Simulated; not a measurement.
# LiH (Fm-3m): a band-gap study from PBE to G0W0 at the band limit, part 2 of 3

Wanted: the gap of LiH (Fm-3m) by functionals, hybrids and G0W0, carried to the basis limit, with what remains uncertain.

Density functionals, hybrids, G0W0, plane waves, PAW. Known limits of the many-body steps: not at the basis limit; coarse k mesh.

So far. Step 6 (PBE0): The gap stands +1.68 eV against PBE. Step 7 (DDH-PBE0): The gap stands +1.56 eV against PBE; the share of exchange is 0.233, one over an ε∞ of 4.3.

The database entry behind the starting cell differs from later determinations by our own check (the deuteride, about 0.2 % short), so it need not match the best structure at ambient conditions.

In doubt: masses and optical values from hybrid runs of this build are listed as unsure (step 13), which bears on the screening that GW takes from such a start.

**8. Dielectric tensor**

ε∞ sets how strongly the crystal screens. Perturbation theory gives it with local fields and without a sum over empty bands.

This step: dielectric response by perturbation theory, PBE, plane waves, PAW.

Input file input.yaml:

```yaml
crystal:
  lattice:
    - [0.0, 2.03675, 2.03675]
    - [2.03675, 0.0, 2.03675]
    - [2.03675, 2.03675, 0.0]
  atoms:
    - { symbol: Li, position: [0.0, 0.0, 0.0] }
    - { symbol: H, position: [0.5, 0.5, 0.5] }
kpoints:
  mp_grid: { grid: [8, 8, 8] }
hamiltonian:
  xc: pbe
scf:
  occupations: { method: fixed }
dielectric: {}
```

On the command line:

```bash
> dft run input.yaml --threads 3 --pin off --max-ram 92160MiB --backend cuda --events-out ev --progress --plain --runs-dir out --devices 1 --max-vram 13GiB  # rebuilt from the run's record
```

Numbers of over 12 decimals in the logs are rounded to 6 here.

The log of the run:

```text
GPUs: using 1 of 1 available (devices: 1).
[...]
GPU FFT provider: cuFFT
GPU libraries: cuBLAS 13.8.2, cuFFT 12.4.0, cuSOLVER 12.3.4
Crystal: 2 atoms, lattice volume = 16.898 Å³
Basis set: ecut = 420 eV, 331 PW (Γ), exchange–correlation on 40×40×40 points (8 copies of the dense FFT grid, shifted against one another)
Bands: 6, of which v1, the nominal top of the filled ones, is band 2 counted from 1 (1 counted from 0)
Symmetry: 48 space group operations
k-points: 59 of 512 (irreducible under 8 space group operations, time reversal used)
[...]
GPU buffer pool allocated for 8000 grid points (all kernels)
[...]
SCF iter   1: F=—  HF=-221.387290 eV  |F-HF|=—  |Δ(HF+E_count)|=         —  Δρ=9.15e-4  dr2=7.02e-5  ethr=1.77e-3  ⟨swp⟩=4.0  Hψ=2730  notcnv=0  defer=102
[...]
SCF iter   6: F=-221.387351 eV  HF=-221.387351 eV  |F-HF|=7.39e-13  |Δ(HF+E_count)|=  6.09e-11  Δρ=9.58e-8  dr2=1.52e-12  ethr=1.08e-12  ⟨swp⟩=2.1  Hψ=1669  notcnv=0
SCF 1 converged in 6 iterations: F = -221.387351 eV  dr2 = 1.52e-12
[...]
the response reads at least the filled bands of the reference SCF and the lowest empty band at each k-point, and that SCF's band table does not vouch for those bands. The notice of the band table in this run's record says why
[...]
DFPT response loops at Γ: preconditioner auto → none (the input reference at scf.mixing.eps_inf says where Resta's filter doesn't serve); β = 0.50; Broyden in place of MSR1
── the response to a field inside a basis, on 10×10×10 k-points: an SCF that follows is theirs, and a resumed run solves both again ──
[...]
GPU FFT provider: cuFFT
GPU libraries: cuBLAS 13.8.2, cuFFT 12.4.0, cuSOLVER 12.3.4
Bands: 3, of which v1, the nominal top of the filled ones, is band 2 counted from 1 (1 counted from 0)
k-points: 110 of 1000 (irreducible under 12 space group operations)
[...]
GPU buffer pool allocated for 8000 grid points (all kernels)
GPU transforms: band sums: pruned to the plane-wave sphere, on 20×20×20
Eigensolver: Dense (110 Hₖ)
[...]
SCF 1 converged in 3 iterations: F = -221.387852 eV  dr2 = 3.66e-10
[...]
SCF converged after 6 iterations
Free energy (F): -221.387351 eV
[...]
Internal energy: -221.387351 eV  (E = F + TS)
E sigma→0 (E₀):  -221.387351 eV
Fermi energy:    0.484806 eV
[...]
--- Band table (eV; the first three rows and the last of 59) ---
[...]
--- Dielectric response (ions clamped): 3 representative field directions + reference, inside a basis on a mesh of 1000 k-points (Σ response iterations 9) ---
  ε∞ (high-frequency dielectric tensor):
        4.292836     0.000000     0.000000
        0.000000     4.292836     0.000000
        0.000000     0.000000     4.292836
  Born effective charges Z* (e; rows j = field, columns β = displacement):
    site 0:
         1.02450    0.00000   -0.00000
        -0.00000    1.02450   -0.00000
        -0.00000   -0.00000    1.02450
    site 1:
        -1.02450   -0.00000    0.00000
         0.00000   -1.02450    0.00000
         0.00000    0.00000   -1.02450
  Z* charge neutrality: 2.603e-4 e pre-enforcement
  solved inside a basis spanned on kpoints, on 10×10×10 k-points, its susceptibility summed on 12×12×12: ε∞ is read to err by 1.9e-2, Z* by 9.2e-3 e (field_mesh: kpoints solves on kpoints); Z* is corrected for what the basis lacks
```

Elapsed: 8.2 s, on 1 × NVIDIA H100 80GB HBM3 (shared by 6 runs) with 3 threads of AMD EPYC 7R13 (Zen 3), shared host; peak memory 0.99 GiB.

Numbers from this step:

```
stated error of ε∞ : 0.019
```

One over ε∞ averages 0.23, near the quarter of exact exchange in PBE0.

High-frequency dielectric tensor:

```
4.29 0.00 0.00
0.00 4.29 0.00
0.00 0.00 4.29
```

**9. G0W0, 6×6×6 mesh, 17 empty bands, screening to 60 eV**

Now the one-shot GW correction: screening in the RPA, then the self-energy of the levels asked for.

This step: G0W0 on PBE, plane waves, PAW.

input.yaml, the sections that differ from step 8:

```yaml
kpoints:
  mp_grid: { grid: [6, 6, 6] }
gw:
  n_empty_bands: 17
  ecut_chi: 60
  qp_bands: [v2, c2]
  qp_kpoints: band_edges
  screening: { model: contour_deformation }
# crystal, hamiltonian, scf: as in step 8
# dielectric: removed
```

The log of the run:

```text
GPUs: using 1 of 1 available (devices: 1).
[...]
GPU FFT provider: cuFFT
GPU libraries: cuBLAS 13.8.2, cuFFT 12.4.0, cuSOLVER 12.3.4
Crystal: 2 atoms, lattice volume = 16.898 Å³
Basis set: ecut = 420 eV, 331 PW (Γ)
Bands: 6, of which v1, the nominal top of the filled ones, is band 2 counted from 1 (1 counted from 0)
Symmetry: 48 space group operations
[...]
k-points: 16 of 216
[...]
12     3      3.5049    -3.6287    -3.3759    -7.6097  0.7990     4.1154     4.1099  root
    12     4     11.0677    -2.6164    -4.6914    -8.1689  0.7500    11.9367    11.9288  root
    15     1    -43.7842   -44.6683     8.7156   -28.9395  0.7496   -51.9253   -50.7974  root ?
    15     2      0.3317   -14.5565     2.3777   -11.1757  0.7610    -0.6902    -0.6714  root
    15     3      4.4917    -3.3645    -3.6110    -7.6245  0.7950     5.1476     5.1407  root
    15     4      7.4119    -2.7986    -4.1865    -7.6980  0.7734     8.1368     8.1247  root
[key lines of the parts left out:]
SCF converged after 6 iterations
Free energy (F): -221.386559 eV
Fermi energy:    0.486615 eV
```

Wall time 7.8 s (1 × NVIDIA H100 80GB HBM3 (shared by 6 runs) with 3 threads); peak memory 0.98 GiB.

Numbers from this step:

```
bands summed                                 : 19
RPA ε∞ on this mesh (eigenvalues)            : 4.189, 4.189, 4.189
plane waves in the screening matrix          : 15
G0W0 gap on the mesh                         : 4.624 eV
k of the valence top                         : 0, -0.5, -0.5
k of the conduction bottom                   : 0, -0.5, -0.5
starting gap on the mesh                     : 3.018 eV
least direct G0W0 gap on the computed points : 4.624 eV
```

The gap on the mesh goes from 3.02 eV to 4.62 eV, a correction of +1.61 eV. Between the two edge states, bare exchange in place of the xc potential would open the gap by 7.32 eV, and correlation takes back 5.71 eV.

**10. G0W0, 6×6×6 mesh, 50 empty bands, screening to 120 eV**

Bands and screening cutoff are moved together, since each hides the error of the other.

Changes to input.yaml since step 9:

```diff
@@ -15,4 +15,4 @@
 gw:
-  n_empty_bands: 17
-  ecut_chi: 60
+  n_empty_bands: 50
+  ecut_chi: 120
   qp_bands: [v2, c2]
```

The log of the run:

```text
GPUs: using 1 of 1 available (devices: 1).
[...]
GPU FFT provider: cuFFT
GPU libraries: cuBLAS 13.8.2, cuFFT 12.4.0, cuSOLVER 12.3.4
Crystal: 2 atoms, lattice volume = 16.898 Å³
Basis set: ecut = 420 eV, 331 PW (Γ)
Bands: 6, of which v1, the nominal top of the filled ones, is band 2 counted from 1 (1 counted from 0)
Symmetry: 48 space group operations
[...]
k-points: 16 of 216
[...]
12     3      3.5049    -3.6287    -3.4865    -7.6097  0.7986     4.0029     3.9993  root
    12     4     11.0677    -2.6164    -4.8597    -8.1689  0.7490    11.7677    11.7606  root
    15     1    -43.7842   -44.6683     8.9677   -28.9395  0.7445   -51.5481   -50.5453  root ?
    15     2      0.3317   -14.5565     2.0935   -11.1757  0.7562    -0.9883    -0.9556  root
    15     3      4.4917    -3.3645    -3.7256    -7.6245  0.7946     5.0307     5.0261  root
    15     4      7.4119    -2.7986    -4.3134    -7.6980  0.7729     8.0056     7.9978  root
[key lines of the parts left out:]
SCF converged after 6 iterations
Free energy (F): -221.386559 eV
Fermi energy:    0.486615 eV
```

It took 9.1 s on 1 × NVIDIA H100 80GB HBM3 (shared by 6 runs) with 3 threads; peak memory 0.98 GiB; 10 s of CPU time.

Numbers from this step:

```
bands summed                                 : 52
RPA ε∞ on this mesh (eigenvalues)            : 4.186, 4.186, 4.186
plane waves in the screening matrix          : 59
G0W0 gap on the mesh                         : 4.801 eV
k of the valence top                         : 0, -0.5, -0.5
k of the conduction bottom                   : 0, -0.5, -0.5
starting gap on the mesh                     : 3.018 eV
least direct G0W0 gap on the computed points : 4.801 eV
```

Against the run with 6×6×6 mesh, 17 empty bands, screening to 60 eV, the gap moves by +0.18 eV.

**11. G0W0, 6×6×6 mesh, 108 empty bands, screening to 200 eV**

Changes to input.yaml since step 10:

```diff
@@ -15,4 +15,4 @@
 gw:
-  n_empty_bands: 50
-  ecut_chi: 120
+  n_empty_bands: 108
+  ecut_chi: 200.0
   qp_bands: [v2, c2]
```

The log of the run:

```text
GPUs: using 1 of 1 available (devices: 1).
[...]
GPU FFT provider: cuFFT
GPU libraries: cuBLAS 13.8.2, cuFFT 12.4.0, cuSOLVER 12.3.4
Crystal: 2 atoms, lattice volume = 16.898 Å³
Basis set: ecut = 420 eV, 331 PW (Γ)
Bands: 6, of which v1, the nominal top of the filled ones, is band 2 counted from 1 (1 counted from 0)
Symmetry: 48 space group operations
[...]
k-points: 16 of 216
[...]
GPU buffer pool allocated for 8000 grid points (all kernels)
[...]
SCF iter   1: F=—  HF=-221.386512 eV  |F-HF|=—  |Δ(HF+E_count)|=         —  Δρ=8.47e-4  dr2=5.58e-5  ethr=1.77e-3  ⟨swp⟩=4.0  Hψ=746  notcnv=0  defer=22
[...]
SCF iter   6: F=-221.386559 eV  HF=-221.386559 eV  |F-HF|=2.84e-13  |Δ(HF+E_count)|=  4.02e-11  Δρ=9.18e-8  dr2=1.45e-12  ethr=1.00e-12  ⟨swp⟩=3.2  Hψ=481  notcnv=0
SCF 1 converged in 6 iterations: F = -221.386559 eV  dr2 = 1.45e-12
[...]
G₀W₀ screening: q 1/16
[... further progress lines ...]
[...]
SCF converged after 6 iterations
Free energy (F): -221.386559 eV
[...]
Internal energy: -221.386559 eV  (E = F + TS)
E sigma→0 (E₀):  -221.386559 eV
Fermi energy:    0.486615 eV
[...]
--- Band table (eV; the first three rows and the last of 16) ---
[...]
3     1    -43.7962   -44.6433     9.2452   -28.9166  0.7388   -51.1570   -50.2776  root ?
     3     2     -2.0030   -14.3557     2.8655   -10.0584  0.7271    -3.4961    -3.4348  root
     3     3      5.2774    -4.1800    -3.8291    -8.4763  0.7896     5.7482     5.7445  root
     3     4     13.7398    -3.6065    -5.9523    -9.9175  0.7267    14.0942    14.0984  root
    11     1    -43.7872   -44.6619     9.2383   -28.9339  0.7390   -51.1506   -50.2768  root ?
    11     2     -0.5315   -14.2012     2.2243   -10.5845  0.7480    -1.9679    -1.9240  root
    11     3      5.4773    -3.1246    -3.9787    -7.6399  0.7886     6.0190     6.0139  root
    11     4      7.5748    -4.0403    -4.2625    -8.7983  0.7676     8.0765     8.0703  root
    12     1    -43.7844   -44.6691     9.2389   -28.9389  0.7390   -51.1497   -50.2757  root ?
    12     2      0.4866   -14.6836     1.9412   -11.3458  0.7564    -0.9487    -0.9099  root
    12     3      3.5049    -3.6287    -3.5106    -7.6097  0.7985     3.9784     3.9752  root
    12     4     11.0677    -2.6164    -4.8950    -8.1689  0.7483    11.7325    11.7252  root
    15     1    -43.7842   -44.6683     9.2381   -28.9395  0.7390   -51.1488   -50.2749  root ?
    15     2      0.3317   -14.5565     1.9867   -11.1757  0.7551    -1.1019    -1.0624  root
    15     3      4.4917    -3.3645    -3.7506    -7.6245  0.7945     5.0053     5.0011  root
    15     4      7.4119    -2.7986    -4.3406    -7.6980  0.7727     7.9776     7.9706  root
```

Run time: 15 s. Hardware: 1 × NVIDIA H100 80GB HBM3 (shared by 6 runs) with 3 threads; peak memory 1 GiB.

Numbers from this step:

```yaml
bands_summed: 110
rpa_eps_infinity_on_this_mesh_eigenvalues: 4.185, 4.185, 4.185
plane_waves_in_the_screening_matrix: 113
q_points_in_the_mesh: 216
g0w0_gap_on_the_mesh: 4.885 eV
k_of_the_valence_top: 0, -0.5, -0.5
k_of_the_conduction_bottom: 0, -0.5, -0.5
starting_gap_on_the_mesh: 3.018 eV
z_at_the_valence_top: 0.7564
z_at_the_conduction_bottom: 0.7985
least_direct_g0w0_gap_on_the_computed_points: 4.885 eV
```

Against the run with 6×6×6 mesh, 50 empty bands, screening to 120 eV, the gap moves by +0.08 eV.

Limits: finite bands, cutoff and mesh. v1 is the top filled band, c1 the lowest empty one. The levels before and after the correction (eV, zero at the valence-band top of each column):

|  | conduction bottom | valence top |
| --- | --- | --- |
| Kohn-Sham | 3.02 | 0.00 |
| G0W0 | 4.89 | 0.00 |

|  | level | occupation | energy (eV) |
| --- | --- | --- | --- |
| Kohn-Sham | (0 -0.5 -0.5) v2 | 2 | -44.271 |
| Kohn-Sham | (0 -0.5 -0.5) v1 | 2 | 0.000 |
| Kohn-Sham | (0 -0.5 -0.5) c1 | 0 | 3.018 |
| Kohn-Sham | (0 -0.5 -0.5) c2 | 0 | 10.581 |
| G0W0 | (0 -0.5 -0.5) v2 | 2 | -49.366 |
| G0W0 | (0 -0.5 -0.5) v1 | 2 | 0.000 |
| G0W0 | (0 -0.5 -0.5) c1 | 0 | 4.885 |
| G0W0 | (0 -0.5 -0.5) c2 | 0 | 12.635 |

How the two edges are built up, in eV (the quasiparticle level is the starting level plus Σx plus Σc less Vxc):

| run | edge | start | Σx | Σc | Vxc | Z | QP |
| --- | --- | --- | --- | --- | --- | --- | --- |
| 19 bands | valence top | 0.49 | -14.68 | 2.34 | -11.35 | 0.76 | -0.51 |
| 19 bands | conduction bottom | 3.50 | -3.63 | -3.38 | -7.61 | 0.80 | 4.11 |
| 52 bands | valence top | 0.49 | -14.68 | 2.05 | -11.35 | 0.76 | -0.80 |
| 52 bands | conduction bottom | 3.50 | -3.63 | -3.49 | -7.61 | 0.80 | 4.00 |
| 110 bands | valence top | 0.49 | -14.68 | 1.94 | -11.35 | 0.76 | -0.91 |
| 110 bands | conduction bottom | 3.50 | -3.63 | -3.51 | -7.61 | 0.80 | 3.98 |

**12. G0W0@PBE, 4×4×4 mesh, 50 empty bands, screening to 120 eV**

Only the mesh changes. It samples the long-range screening, which converges on its own terms. Bands and cutoff differ from the step before, so it is read against an earlier run that matches them.

input.yaml, the sections that differ from step 11:

```yaml
kpoints:
  mp_grid: { grid: [4, 4, 4] }
gw:
  n_empty_bands: 50
  ecut_chi: 120
  qp_bands: [v2, c2]
  qp_kpoints: band_edges
  screening: { model: contour_deformation }
# crystal, hamiltonian, scf: as in step 11
```

The log of the run:

```text
GPUs: using 1 of 1 available (devices: 1).
[...]
GPU FFT provider: cuFFT
GPU libraries: cuBLAS 13.8.2, cuFFT 12.4.0, cuSOLVER 12.3.4
Crystal: 2 atoms, lattice volume = 16.898 Å³
Basis set: ecut = 420 eV, 331 PW (Γ)
Bands: 6, of which v1, the nominal top of the filled ones, is band 2 counted from 1 (1 counted from 0)
Symmetry: 48 space group operations
[...]
k-points: 8 of 64
[...]
6     3      3.5104    -3.4568    -3.7311    -7.6018  0.7807     3.9278     3.9243  root
     6     4     11.0715    -2.5901    -4.9844    -8.1642  0.7230    11.6675    11.6613  root
     7     1    -43.7923   -44.6739     9.1812   -28.9396  0.7327   -51.3584   -50.3454  root ?
     7     2      0.2969   -14.6916     2.3511   -11.1284  0.7417    -0.9537    -0.9152  root
     7     3      5.7233    -3.0086    -4.1572    -7.6407  0.7721     6.2032     6.1980  root
     7     4      5.7233    -3.0086    -4.1572    -7.6407  0.7721     6.2032     6.1980  root
[key lines of the parts left out:]
SCF converged after 6 iterations
Free energy (F): -221.374750 eV
Fermi energy:    0.501723 eV
```

It took 5.4 s on 1 × NVIDIA H100 80GB HBM3 (shared by 6 runs) with 3 threads; peak memory 0.95 GiB; 7.3 s of CPU time.

This step gave:

- bands summed: 52
- RPA ε∞ on this mesh (eigenvalues): 5.128, 5.128, 5.128
- plane waves in the screening matrix: 59
- G0W0 gap on the mesh: 4.645 eV
- k of the valence top: 0, -0.5, -0.5
- k of the conduction bottom: 0, -0.5, -0.5
- starting gap on the mesh: 3.009 eV
- least direct G0W0 gap on the computed points: 4.645 eV

Against the run with 6×6×6 mesh, 50 empty bands, screening to 120 eV, the gap moves by −0.16 eV.

**13. G0W0@HSE06, 6×6×6 mesh, 50 empty bands, screening to 120 eV**

One-shot GW remembers its start. Another functional's orbitals and levels show by how much.

This step: G0W0 on HSE06, plane waves, PAW.

Changes to input.yaml since step 12:

```diff
@@ -9,5 +9,5 @@
 kpoints:
-  mp_grid: { grid: [4, 4, 4] }
+  mp_grid: { grid: [6, 6, 6] }
 hamiltonian:
-  xc: pbe
+  xc: hse06
 scf:
```

The log of the run:

```text
GPUs: using 1 of 1 available (devices: 1).
[...]
GPU FFT provider: cuFFT
GPU libraries: cuBLAS 13.8.2, cuFFT 12.4.0, cuSOLVER 12.3.4
Crystal: 2 atoms, lattice volume = 16.898 Å³
Basis set: ecut = 420 eV, 331 PW (Γ)
Bands: 6, of which v1, the nominal top of the filled ones, is band 2 counted from 1 (1 counted from 0)
Symmetry: 48 space group operations
[...]
k-points: 16 of 216
[...]
12     3      3.7976    -3.5360    -3.3094    -7.2909  0.8260     4.2451     4.2430  root
    12     4     11.7356    -2.5901    -4.4401    -7.4688  0.7744    12.1761    12.1742  root
    15     1    -47.4703   -44.7998     7.0402   -32.7611  0.7791   -53.0281   -52.4688  root ?
    15     2     -0.3649   -14.6132     1.8018   -11.8436  0.7899    -1.3448    -1.3327  root
    15     3      4.8419    -3.2882    -3.5107    -7.2473  0.8222     5.2926     5.2903  root
    15     4      7.9029    -2.7495    -4.0021    -7.1755  0.8047     8.3296     8.3268  root
[key lines of the parts left out:]
Free energy (F): -221.531097 eV
Fermi energy:    -0.202522 eV
```

The job ended after 18 s (1 × NVIDIA H100 80GB HBM3 (shared by 6 runs) with 3 threads; peak memory 1.1 GiB).

Numbers from this step:

- bands summed: 52
- RPA ε∞ on this mesh (eigenvalues): 3.394, 3.394, 3.394
- plane waves in the screening matrix: 59
- G0W0 gap on the mesh: 5.419 eV
- k of the valence top: 0, -0.5, -0.5
- k of the conduction bottom: 0, -0.5, -0.5
- starting gap on the mesh: 4.000 eV
- least direct G0W0 gap on the computed points: 5.419 eV

Against the run with 6×6×6 mesh, 50 empty bands, screening to 120 eV on PBE, the gap moves by +0.62 eV, while the start moved by +0.98 eV.

**14. G0W0@PBE, 6×6×6 mesh, 50 empty bands, screening to 120 eV, plasmon pole**

A plasmon pole stands in for the full frequency dependence of the screening; this run shows what that costs in accuracy.

This step: G0W0 on PBE, plane waves, PAW.

Changes to input.yaml since step 13:

```diff
@@ -11,3 +11,3 @@
 hamiltonian:
-  xc: hse06
+  xc: pbe
 scf:
@@ -19,2 +19,2 @@
   qp_kpoints: band_edges
-  screening: { model: contour_deformation }
+  screening: { model: godby_needs }
```

The log of the run:

```text
GPUs: using 1 of 1 available (devices: 1).
[...]
GPU FFT provider: cuFFT
GPU libraries: cuBLAS 13.8.2, cuFFT 12.4.0, cuSOLVER 12.3.4
Crystal: 2 atoms, lattice volume = 16.898 Å³
Basis set: ecut = 420 eV, 331 PW (Γ)
Bands: 6, of which v1, the nominal top of the filled ones, is band 2 counted from 1 (1 counted from 0)
Symmetry: 48 space group operations
[...]
k-points: 16 of 216
[...]
12     3      3.5049    -3.6287    -3.4651    -7.6097  0.8091     4.0231     4.0208  root
    12     4     11.0677    -2.6164    -4.7594    -8.1689  0.7838    11.8876    11.8609  root
    15     1    -43.7842   -44.6683     8.8546   -28.9395  0.7447   -51.5417   -50.6584  root ?
    15     2      0.3317   -14.5565     2.0942   -11.1757  0.7696    -0.9725    -0.9549  root
    15     3      4.4917    -3.3645    -3.7015    -7.6245  0.8063     5.0533     5.0503  root
    15     4      7.4119    -2.7986    -4.2642    -7.6980  0.7936     8.0520     8.0470  root
[key lines of the parts left out:]
SCF converged after 6 iterations
Free energy (F): -221.386559 eV
Fermi energy:    0.486615 eV
```

Run time: 7 s. Hardware: 1 × NVIDIA H100 80GB HBM3 (shared by 6 runs) with 3 threads; peak memory 0.95 GiB.

This step gave:

- bands summed: 52
- plasmon-pole fit frequency: 18.07 eV
- RPA ε∞ on this mesh (eigenvalues): 4.186, 4.186, 4.186
- plane waves in the screening matrix: 59
- G0W0 gap on the mesh: 4.820 eV
- k of the valence top: 0, -0.5, -0.5
- k of the conduction bottom: 0, -0.5, -0.5
- starting gap on the mesh: 3.018 eV
- least direct G0W0 gap on the computed points: 4.820 eV

Against the run with 6×6×6 mesh, 50 empty bands, screening to 120 eV, the gap moves by +0.019 eV.

[end of part 2 of 3]

[Paths, hosts, dates, memory and timing lines, banners, echoed tables and standing remarks are left out of the program output.]

[Logs are printed without paths, hosts, clocks, repeated set-up lines and the standing remarks that a program may print on its own settings, such as how far it seeks lower states.]

[Runs of the session that timed out or met a known fault of the program may be left out.]

[Cells called generated may have been cut or substituted from an entry of the Crystallography Open Database or the Materials Project.]

[Hosts, paths, dates, database ids (printed as entryN), source tags and the programs' standing remarks are cut or masked in the printed files.]
